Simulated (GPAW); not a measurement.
**SnP (I4mm): the P K absorption edge**

Aim: the near-edge shape at the P K edge of SnP (I4mm), and what the core hole does to it.

Program: GPAW 26.7.0. Level of theory: X-ray absorption from dipole matrix elements to empty bands, plane-wave PAW LDA. Results are calculated unless marked as measured.

## Step 1: The structure

The structure is tetragonal, space group I4mm (No. 107). The conventional cell has a = 3.831 Å, b = 3.831 Å, c = 5.963 Å, α = 90.00°, β = 90.00°, γ = 90.00°. Nearest to Sn lie 5 P at 2.55 to 2.74 Å. Nearest to P lie 5 Sn at 2.55 to 2.74 Å. Farther neighbours are not listed.

As a file:

```cif
data_structure
_symmetry_space_group_name_H-M 'I4mm'
_symmetry_Int_Tables_number 107
_cell_length_a 3.8310
_cell_length_b 3.8310
_cell_length_c 5.9630
_cell_angle_alpha 90.000
_cell_angle_beta 90.000
_cell_angle_gamma 90.000
_cell_volume 87.52
loop_
_atom_site_label
_atom_site_type_symbol
_atom_site_symmetry_multiplicity
_atom_site_Wyckoff_symbol
_atom_site_fract_x
_atom_site_fract_y
_atom_site_fract_z
_atom_site_occupancy
Sn1 Sn 2 a 0.00000 0.00000 0.00000 1
P1 P 2 a 0.00000 0.00000 0.42800 1
```

## Step 2: The field without a hole

The ground state comes first: it tells whether the system has a gap, which decides how the excited electron is treated.

scf.py reads:

```python
import numpy as np
from ase import Atoms
from ase.parallel import parprint, paropen
from gpaw import GPAW, PW, FermiDirac, Mixer, MixerDif, setup_paths
from gpaw.test import gen
setup_paths.insert(0, '.')
gen('P', name='nch1s', xcname='LDA', corehole=(1, 0, 0), write_xml=True)
from gpaw.mpi import world
world.barrier()

atoms = Atoms('SnP',
    cell=[[-1.9155, 1.9155, 2.9815],
     [1.9155, -1.9155, 2.9815],
     [1.9155, 1.9155, -2.9815]],
    scaled_positions=[[0, 0, 0],
     [0.428, 0.428, 0]],
    pbc=True)
atoms.calc = calc = GPAW(legacy_gpaw=True, mode=PW(430), xc='LDA', setups={1: 'nch1s'},
    kpts={'size': (9, 9, 9), 'gamma': True}, occupations=FermiDirac(0.05),
    charge=0, mixer=Mixer(0.1, 5, 50), maxiter=150,
    convergence={'density': 0.0001}, txt='scf.txt')
energy = atoms.get_potential_energy() + calc.get_reference_energy()
ef = calc.get_fermi_level()
out = dict(energy=energy, fermi=ef, forces=atoms.get_forces().tolist())
parprint(f'all-electron energy {energy:.4f} eV, Fermi level {ef:.4f} eV')
ev = np.array([[calc.get_eigenvalues(k, s) for k in range(len(calc.get_ibz_k_points()))] for s in range(calc.get_number_of_spins())])
out['homo'], out['lumo'], out['counts'] = ev[ev < ef].max(), ev[ev > ef].min(), sorted(set((ev < ef).sum((0, 2)).tolist()))
out['filled'] = (ev[:, 0] < ef).sum(1).tolist()
import json
with paropen('out.json', 'w') as f:
    json.dump(out, f)
```

Command:

```console
OMP_NUM_THREADS=1 mpirun -n 4 gpaw python scf.py
```

Numbers of over 12 decimals in the logs are rounded to 6 here.

What it wrote:

```text
Input parameters:
  convergence: {density: 0.0001}
  kpts: {gamma: True,
         size: (9, 9, 9)}
  maxiter: 150
  mixer: {backend: pulay,
          beta: 0.1,
          method: separate,
          nmaxold: 5,
          weight: 50}
  mode: {ecut: 430.0,
         name: pw}
  occupations: {fixmagmom: False,
                name: fermi-dirac,
                width: 0.05}
  setups: {1: nch1s}

Initialize ...

[... PAW data sets ...]

Reference energy: -177138.192621  # eV

Spin-paired calculation

[... convergence settings ...]
Symmetries present (total): 8
  [... symmetry matrices ...]

729 k-points: 9 x 9 x 9 Monkhorst-Pack grid
75 k-points in the irreducible part of the Brillouin zone
       k-points in crystal coordinates                weights
   0:     0.00000000    0.00000000    0.00000000          1/729
   1:     0.11111111   -0.11111111    0.00000000          4/729
   2:     0.11111111   -0.11111111    0.11111111          4/729
   3:     0.11111111    0.00000000    0.00000000          8/729
   4:     0.11111111    0.11111111   -0.11111111          2/729
   5:     0.22222222   -0.22222222    0.00000000          4/729
   6:     0.22222222   -0.22222222    0.11111111          8/729
   7:     0.22222222   -0.22222222    0.22222222          4/729
   8:     0.22222222   -0.11111111    0.00000000         16/729
   9:     0.22222222   -0.11111111    0.11111111          8/729
          ...
  74:     0.44444444    0.44444444    0.44444444          8/729

Wave functions: Plane wave expansion
  Cutoff energy: 430.000 eV
  Number of coefficients (min, max): 866, 903
  Pulay-stress correction: 0.000000 eV/Ang^3 (de/decut=0.000000)
  Using FFTW library
  Wavefunction extrapolation:
    Improved wavefunction reuse through dual PAW basis

Occupation numbers: Fermi-Dirac:
  width: 0.0500  # eV

Eigensolver
   Davidson(niter=2)

Densities:
  Coarse grid: 20*20*20 grid
  Fine grid: 40*40*40 grid
  Total Charge: 0.000000

Density mixing:
  Method: separate
  Backend: pulay
  Linear mixing parameter: 0.1
  old densities: 5
  Width of damping distribution: 1.1
  Damping of long wavelength oscillations: 50

[... Hamiltonian set-up ...]
Number of atoms: 2
Number of atomic orbitals: 13
Number of bands in calculation: 13
Number of valence electrons: 19
Bands to converge: occupied

... initialized

Initializing position-dependent things.

Density initialized from atomic densities
Creating initial wave functions:
  13 bands from LCAO basis set

       P

       Sn

Atomic positions and initial magnetic moments

Positions:
   0 Sn     0.000000    0.000000    0.000000    ( 0.0000,  0.0000,  0.0000)
   1 P      0.000000   -0.000000    2.552164    ( 0.0000,  0.0000,  0.0000)

Unit cell:
           periodic     x           y           z      points  spacing
  1. axis:    yes   -1.915500    1.915500    2.981500    20     0.1612
  2. axis:    yes    1.915500   -1.915500    2.981500    20     0.1612
  3. axis:    yes    1.915500    1.915500   -2.981500    20     0.1354

  Lengths:   4.028352   4.028352   4.028352
  Angles:  123.215583 123.215583  84.515206

Effective grid spacing dv^(1/3) = 0.1762

iter:   1   -10.927876
iter:   2   -10.874578   -1.38  -1.27
iter:   3   -10.771523   -1.96  -1.35
iter:   4   -10.768804   -3.23  -1.70
iter:   5   -10.765889c  -3.48  -1.85
iter:   6   -10.765586c  -4.43  -2.68
iter:   7   -10.765518c  -4.96  -2.89
iter:   8   -10.765470c  -5.05  -3.08
iter:   9   -10.765460c  -6.47  -3.38
iter:  10   -10.765470c  -6.24  -3.43
iter:  11   -10.765479c  -6.52  -3.46
iter:  12   -10.765458c  -5.93  -3.37
iter:  13   -10.765457c  -6.51  -3.91
iter:  14   -10.765457c  -7.74c -4.14c

Converged after 14 iterations.

Dipole moment: (0.000000, -0.000000, -0.426655) |e|*Ang

Energy contributions relative to reference atoms: (reference = -177138.192621)

Kinetic:        +11.942576
Potential:      -10.925431
External:        +0.000000
XC:             -11.780860
Entropy (-ST):   -0.006373
Local:           +0.001444
SIC:             +0.000000
--------------------------
Free energy:    -10.768644
Extrapolated:   -10.765457

Showing only first 2 kpts
 Kpt  Band  Eigenvalues  Occupancy
  0     7      5.64984    2.00000
  0     8      5.64984    2.00000
  0     9      5.99748    2.00000
  0    10     11.18859    0.00000

  1     7      5.24205    2.00000
  1     8      5.60401    2.00000
  1     9      7.63094    0.00041
  1    10     10.63024    0.00000

Fermi level: 7.20604

No gap
No difference between direct/indirect transitions

Forces in eV/Ang:
  0 Sn    0.00000    0.00000   -0.23450
  1 P     0.00000   -0.00000    0.24562
Scalar-relativistic atomic LDA calculation for P (Phosphorus, Z=15)
Core hole in 1s state (1s occupation: 2.0)
450 radial gridpoints.
|------------------------------------------------|
|------------------------------------------------|
[... the atom generator's iteration count ...]

Energy contributions:
-------------------------
Kinetic:     +341.479749
XC:           -21.839194
Potential:   -660.402537
-------------------------
Total:       -340.761981

state      eigenvalue         ekin         rmax
-----------------------------------------------
1s^2.0 :   -76.281580   106.327718        0.068
2s^2.0 :    -6.362337    15.621703        0.420
2p^6.0 :    -4.575935    14.804944        0.354
3s^2.0 :    -0.515028     2.181743        1.565
3p^3.0 :    -0.205646     1.462587        1.827
-----------------------------------------------
(units: Bohr and Hartree)

Generating PAW setup
Kinetic energy of the core from tauc = 333.550059
Cutoffs:
rc(s)=1.800
rc(p)=1.800
rc(d)=1.800
rc(vbar)=1.620
rc(comp)=1.800
rc(nct)=1.800

Kinetic energy of the core states: 332.728503
Charge: 0.0
Core electrons: 10.0
Valence electrons: 5.0
Pseudo-core charge: 0.181656
Shape function alpha=3.086
Pseudo-electron charge 5.454854
state    eigenvalue         norm
--------------------------------
3s(2) :    -0.515028     1.126397
*s    :     0.484972
3p(3) :    -0.205646     1.006802
*p    :     0.794354
*d    :     0.000000
--------------------------------

Diagonalizing with gridspacing h=0.050

state   all-electron     PAW
-------------------------------
3s:      -0.515028    -0.515337
3p:      -0.205646    -0.205904
*d:                    0.038554
*f:                    0.072541
-------------------------------
all-electron energy -177148.9581 eV, Fermi level 7.2060 eV
```

Wall time 5 s (4 MPI ranks of Arm Neoverse V2, shared host); peak memory 0.17 GiB.

The mesh shows no gap, so the system is treated as a metal and the core electron is put at the Fermi level (neutral cell).

## Step 3: Spectrum without a core hole, P atom 2

Without a hole the spectrum is the empty density of states of the right symmetry on the absorber, weighted by matrix elements. It needs only the small cell and serves as the baseline. The data set with a hole of occupation 0 only carries the core orbital.

The absorber has 1 Sn at 2.55 Å and 4 Sn at 2.74 Å (distorted square pyramidal, site symmetry 4mm).

xas.py reads:

```python
import numpy as np
from ase import Atoms
from ase.parallel import parprint, paropen
from gpaw import GPAW, PW, FermiDirac, Mixer, MixerDif, setup_paths
from gpaw.test import gen
setup_paths.insert(0, '.')
gen('P', name='nch1s', xcname='LDA', corehole=(1, 0, 0), write_xml=True)
from gpaw.mpi import world
world.barrier()

atoms = Atoms('SnP',
    cell=[[-1.9155, 1.9155, 2.9815],
     [1.9155, -1.9155, 2.9815],
     [1.9155, 1.9155, -2.9815]],
    scaled_positions=[[0, 0, 0],
     [0.428, 0.428, 0]],
    pbc=True)
atoms.calc = calc = GPAW(legacy_gpaw=True, mode=PW(430), xc='LDA', setups={1: 'nch1s'},
    kpts={'size': (12, 12, 12), 'gamma': True}, occupations=FermiDirac(0.1),
    charge=0, mixer=Mixer(0.1, 5, 50), maxiter=150,
    convergence={'density': 0.0001}, txt='scf.txt')
energy = atoms.get_potential_energy() + calc.get_reference_energy()
ef = calc.get_fermi_level()
out = dict(energy=energy, fermi=ef, forces=atoms.get_forces().tolist())
parprint(f'all-electron energy {energy:.4f} eV, Fermi level {ef:.4f} eV')
ev = np.array([[calc.get_eigenvalues(k, s) for k in range(len(calc.get_ibz_k_points()))] for s in range(calc.get_number_of_spins())])
out['homo'], out['lumo'], out['counts'] = ev[ev < ef].max(), ev[ev > ef].min(), sorted(set((ev < ef).sum((0, 2)).tolist()))
out['filled'] = (ev[:, 0] < ef).sum(1).tolist()

from ase.units import Ha
from gpaw.xas import dipole_matrix_elements
nb = int(calc.get_number_of_electrons() / 2) + 29
top = nb
nscf = calc.fixed_density(kpts={'size': (11, 11, 11), 'gamma': True},
    convergence={'eigenstates': 1.0}, txt='nscf.txt')
nscf.diagonalize_full_hamiltonian(nbands=nb)
cell = atoms.cell.array
ops = [cell.T @ U.T @ np.linalg.inv(cell.T) for U in nscf.wfs.kd.symmetry.op_scc]
E = np.arange(-25, 34, 0.1)
fwhm = np.interp(E, [4, 25], [0.9, 3.5])
Y, X, zero, highest = 0, 0, 1e9, 1e9
for spin in range(nscf.get_number_of_spins()):
    wfs = nscf.wfs
    A = dipole_matrix_elements(wfs.setups[1])
    eps = np.zeros((wfs.kd.nibzkpts, nb))
    d = np.zeros((3, A.shape[1], wfs.kd.nibzkpts, nb), complex)
    for kpt in wfs.kpt_u:
        if kpt.s == spin and 1 in kpt.P_ani:
            eps[kpt.k] = kpt.eps_n * Ha
            d[:, :, kpt.k] = (kpt.weight * wfs.nspins / 2) ** 0.5 * np.inner(A, kpt.P_ani[1])
    world.sum(eps)
    world.sum(d)
    T = np.einsum('amkn,bmkn->abkn', d, d.conj()).real
    T = sum(np.einsum('ai,ijkn,bj->abkn', R, T, R) for R in ops) / len(ops)
    empty = eps > ef
    zero, highest = min(zero, eps[empty].min()), min(highest, eps[:, top - 1].min())
    lines = [(eps, T, empty)] if spin == 0 else lines + [(eps, T, empty)]
for eps, T, empty in lines:
    f = np.einsum('aakn->akn', T).reshape(3, -1)
    x = eps.ravel() - zero
    w = np.interp(x, E, fwhm) / 2.35482
    g = np.exp(-0.5 * ((E[:, None] - x) / w) ** 2) / (w * (2 * np.pi) ** 0.5)
    Y = Y + (f * empty.ravel()) @ g.T
    X = X + (f * ~empty.ravel()) @ g.T
out.update(E=E.round(2).tolist(), xas=Y.tolist(), xes=X.tolist(), zero=zero, valid=highest - zero, nk=len(eps), nb=nb)
for i in range(0, len(E), 10):
    parprint(f'{E[i]:7.2f}', *(f'{v:10.3e}' for v in Y[:, i]))
import json
with paropen('out.json', 'w') as f:
    json.dump(out, f)
```

Command:

```console
OMP_NUM_THREADS=1 mpirun -n 4 gpaw python xas.py
```

What it wrote:

```text
Input parameters:
  convergence: {density: 0.0001}
  kpts: {gamma: True,
         size: (12, 12, 12)}
  maxiter: 150
  mixer: {backend: pulay,
          beta: 0.1,
          method: separate,
          nmaxold: 5,
          weight: 50}
  mode: {ecut: 430.0,
         name: pw}
  occupations: {fixmagmom: False,
                name: fermi-dirac,
                width: 0.1}
  setups: {1: nch1s}

Initialize ...

[...]
*p    :     0.794354
*d    :     0.000000
--------------------------------

Diagonalizing with gridspacing h=0.050

state   all-electron     PAW
-------------------------------
3s:      -0.515028    -0.515337
3p:      -0.205646    -0.205904
*d:                    0.038554
*f:                    0.072541
-------------------------------
all-electron energy -177148.9666 eV, Fermi level 7.0692 eV
[...]
32.00  4.193e-06  4.193e-06  4.477e-06
  33.00  4.101e-06  4.101e-06  4.160e-06
[key lines of the parts left out:]
Converged after 15 iterations.
Dipole moment: (-0.000000, -0.000000, -0.428599) |e|*Ang
Free energy:    -10.782455
Fermi level: 7.06924
```

Elapsed: 66 s, on 4 MPI ranks; peak memory 0.29 GiB; 4.4 min of CPU time.

The P K spectrum, P atom 2, no core hole (energy from the lowest empty level; intensity scaled to a mean of 1 over the first 20 eV; polarised curves are means over the symmetry-equivalent atoms):

```csv
E (eV),isotropic,ε ⊥ c,ε ∥ c
-2.0,0.00,0.00,0.00
-1.5,0.00,0.00,0.00
-1.0,0.00,0.00,0.00
-0.5,0.06,0.07,0.05
0.0,0.42,0.50,0.26
0.5,1.01,1.30,0.45
1.0,1.16,1.53,0.43
1.5,0.72,0.85,0.46
2.0,0.64,0.54,0.83
2.5,1.02,0.81,1.46
3.0,1.47,1.18,2.06
3.5,1.63,1.47,1.95
4.0,1.82,1.87,1.71
4.5,2.06,2.16,1.88
5.0,1.99,2.00,1.98
5.5,1.87,1.87,1.86
6.0,1.71,1.77,1.61
6.5,1.50,1.54,1.41
7.0,1.36,1.45,1.18
7.5,1.30,1.47,0.97
8.0,1.11,1.30,0.72
8.5,0.86,1.03,0.52
9.0,0.69,0.81,0.44
9.5,0.59,0.66,0.44
10.0,0.55,0.57,0.50
10.5,0.55,0.51,0.65
11.0,0.60,0.47,0.86
11.5,0.67,0.47,1.06
12.0,0.73,0.52,1.15
12.5,0.78,0.62,1.11
13.0,0.81,0.71,1.00
13.5,0.81,0.77,0.89
14.0,0.80,0.78,0.83
14.5,0.78,0.75,0.82
15.0,0.78,0.75,0.84
15.5,0.79,0.76,0.87
16.0,0.81,0.77,0.88
16.5,0.81,0.78,0.86
17.0,0.79,0.77,0.83
17.5,0.77,0.76,0.80
18.0,0.76,0.74,0.78
18.5,0.74,0.73,0.77
19.0,0.73,0.72,0.76
19.5,0.72,0.71,0.74
20.0,0.71,0.71,0.72
20.5,0.71,0.72,0.70
21.0,0.72,0.74,0.68
21.5,0.74,0.78,0.67
22.0,0.77,0.82,0.66
22.5,0.80,0.87,0.66
23.0,0.84,0.92,0.67
23.5,0.88,0.98,0.70
24.0,0.93,1.03,0.74
24.5,0.97,1.07,0.78
25.0,1.01,1.10,0.83
25.5,1.03,1.11,0.87
26.0,1.03,1.10,0.90
26.5,1.02,1.07,0.91
27.0,0.98,1.02,0.91
27.5,0.94,0.96,0.89
28.0,0.89,0.90,0.87
28.5,0.85,0.85,0.86
29.0,0.82,0.81,0.85
29.5,0.82,0.79,0.87
30.0,0.83,0.80,0.89
30.5,0.86,0.83,0.93
31.0,0.90,0.87,0.96
```

Main maxima below 24 eV (height): 0.8 eV (1.20), 4.6 eV (2.07) and 13.3 eV (0.82). A K edge sees empty p states on the absorber.

The same matrix elements for filled bands give the P K emission of P atom 2 (ground-state approximation; energy from the lowest empty level, largest value 1):

```csv
E (eV),emission
-24.00,0.00
-23.25,0.00
-22.50,0.00
-21.75,0.00
-21.00,0.00
-20.25,0.00
-19.50,0.00
-18.75,0.00
-18.00,0.00
-17.25,0.00
-16.50,0.00
-15.75,0.00
-15.00,0.00
-14.25,0.00
-13.50,0.00
-12.75,0.00
-12.00,0.01
-11.25,0.01
-10.50,0.01
-9.75,0.00
-9.00,0.01
-8.25,0.10
-7.50,0.18
-6.75,0.14
-6.00,0.12
-5.25,0.24
-4.50,0.41
-3.75,0.60
-3.00,0.84
-2.25,0.98
-1.50,0.93
-0.75,0.53
0.00,0.15
0.75,0.01
1.50,0.00
2.25,0.00
3.00,0.00
```

Emission maxima: -7.4 eV (0.19) and -2.0 eV (1.00).

## Step 4: Supercell without a hole, the energy reference

The photon energy needs a difference of total energies, so the cell and mesh of the coming hole run are first run without a hole.

Edit scf.py of step 2 so:

```diff
@@ -10,11 +10,21 @@
 
-atoms = Atoms('SnP',
-    cell=[[-1.9155, 1.9155, 2.9815],
-     [1.9155, -1.9155, 2.9815],
-     [1.9155, 1.9155, -2.9815]],
+atoms = Atoms('Sn6P6',
+    cell=[[-1.9155, -5.7465, 2.9815],
+     [-1.9155, 5.7465, 2.9815],
+     [-3.831, 0, -5.963]],
     scaled_positions=[[0, 0, 0],
-     [0.428, 0.428, 0]],
+     [0.66666667, 0.33333333, 0],
+     [0.33333333, 0.66666667, 0],
+     [0.5, 0.5, 0.5],
+     [0.16666667, 0.83333333, 0.5],
+     [0.83333333, 0.16666667, 0.5],
+     [0.214, 0.214, 0.786],
+     [0.88066667, 0.54733333, 0.786],
+     [0.54733333, 0.88066667, 0.786],
+     [0.714, 0.714, 0.286],
+     [0.38066667, 0.04733333, 0.286],
+     [0.04733333, 0.38066667, 0.286]],
     pbc=True)
-atoms.calc = calc = GPAW(legacy_gpaw=True, mode=PW(430), xc='LDA', setups={1: 'nch1s'},
-    kpts={'size': (9, 9, 9), 'gamma': True}, occupations=FermiDirac(0.05),
+atoms.calc = calc = GPAW(legacy_gpaw=True, mode=PW(430), xc='LDA', setups={6: 'nch1s'},
+    kpts={'size': (5, 5, 4), 'gamma': True}, occupations=FermiDirac(0.1),
     charge=0, mixer=Mixer(0.1, 5, 50), maxiter=150,
```

Command:

```console
OMP_NUM_THREADS=1 mpirun -n 4 gpaw python scf.py
```

What it wrote:

```text
Input parameters:
  convergence: {density: 0.0001}
  kpts: {gamma: True,
         size: (5, 5, 4)}
  maxiter: 150
  mixer: {backend: pulay,
          beta: 0.1,
          method: separate,
          nmaxold: 5,
          weight: 50}
  mode: {ecut: 430.0,
         name: pw}
  occupations: {fixmagmom: False,
                name: fermi-dirac,
                width: 0.1}
  setups: {6: nch1s}

Initialize ...

[...]
3s(2) :    -0.515028     1.126397
*s    :     0.484972
3p(3) :    -0.205646     1.006802
*p    :     0.794354
*d    :     0.000000
--------------------------------

Diagonalizing with gridspacing h=0.050

state   all-electron     PAW
-------------------------------
3s:      -0.515028    -0.515337
3p:      -0.205646    -0.205904
*d:                    0.038554
*f:                    0.072541
-------------------------------
all-electron energy -1062893.7604 eV, Fermi level 7.0760 eV
[key lines of the parts left out:]
Converged after 14 iterations.
Dipole moment: (1.529936, 0.000000, -4.955106) |e|*Ang
Free energy:    -64.662985
Fermi level: 7.07597
```

Elapsed: 86 s, on 4 MPI ranks; peak memory 0.34 GiB; 5.8 min of CPU time.

Reference energy: -1062893.760 eV with the cores included.

(Part 1 of 3 ends here.)

[Banner, clock and machine lines of the logs are left out without a mark of their own.]

[Logs are printed without paths, hosts, clocks, repeated set-up lines and the standing remarks that a program may print on its own settings, such as how far it seeks lower states.]

[Hosts, paths, dates, database ids (printed as entryN), source tags and the programs' standing remarks are cut or masked in the printed files.]

[Lists of maxima count a maximum above −3 eV only where it reaches 4 % of the highest in the window and stands out from its surroundings by 2 % of it (1.5 % where it reaches 55 %); shoulders and weaker maxima are passed over, and of the rest the first, up to two pre-edge ones and the few strongest are named.]
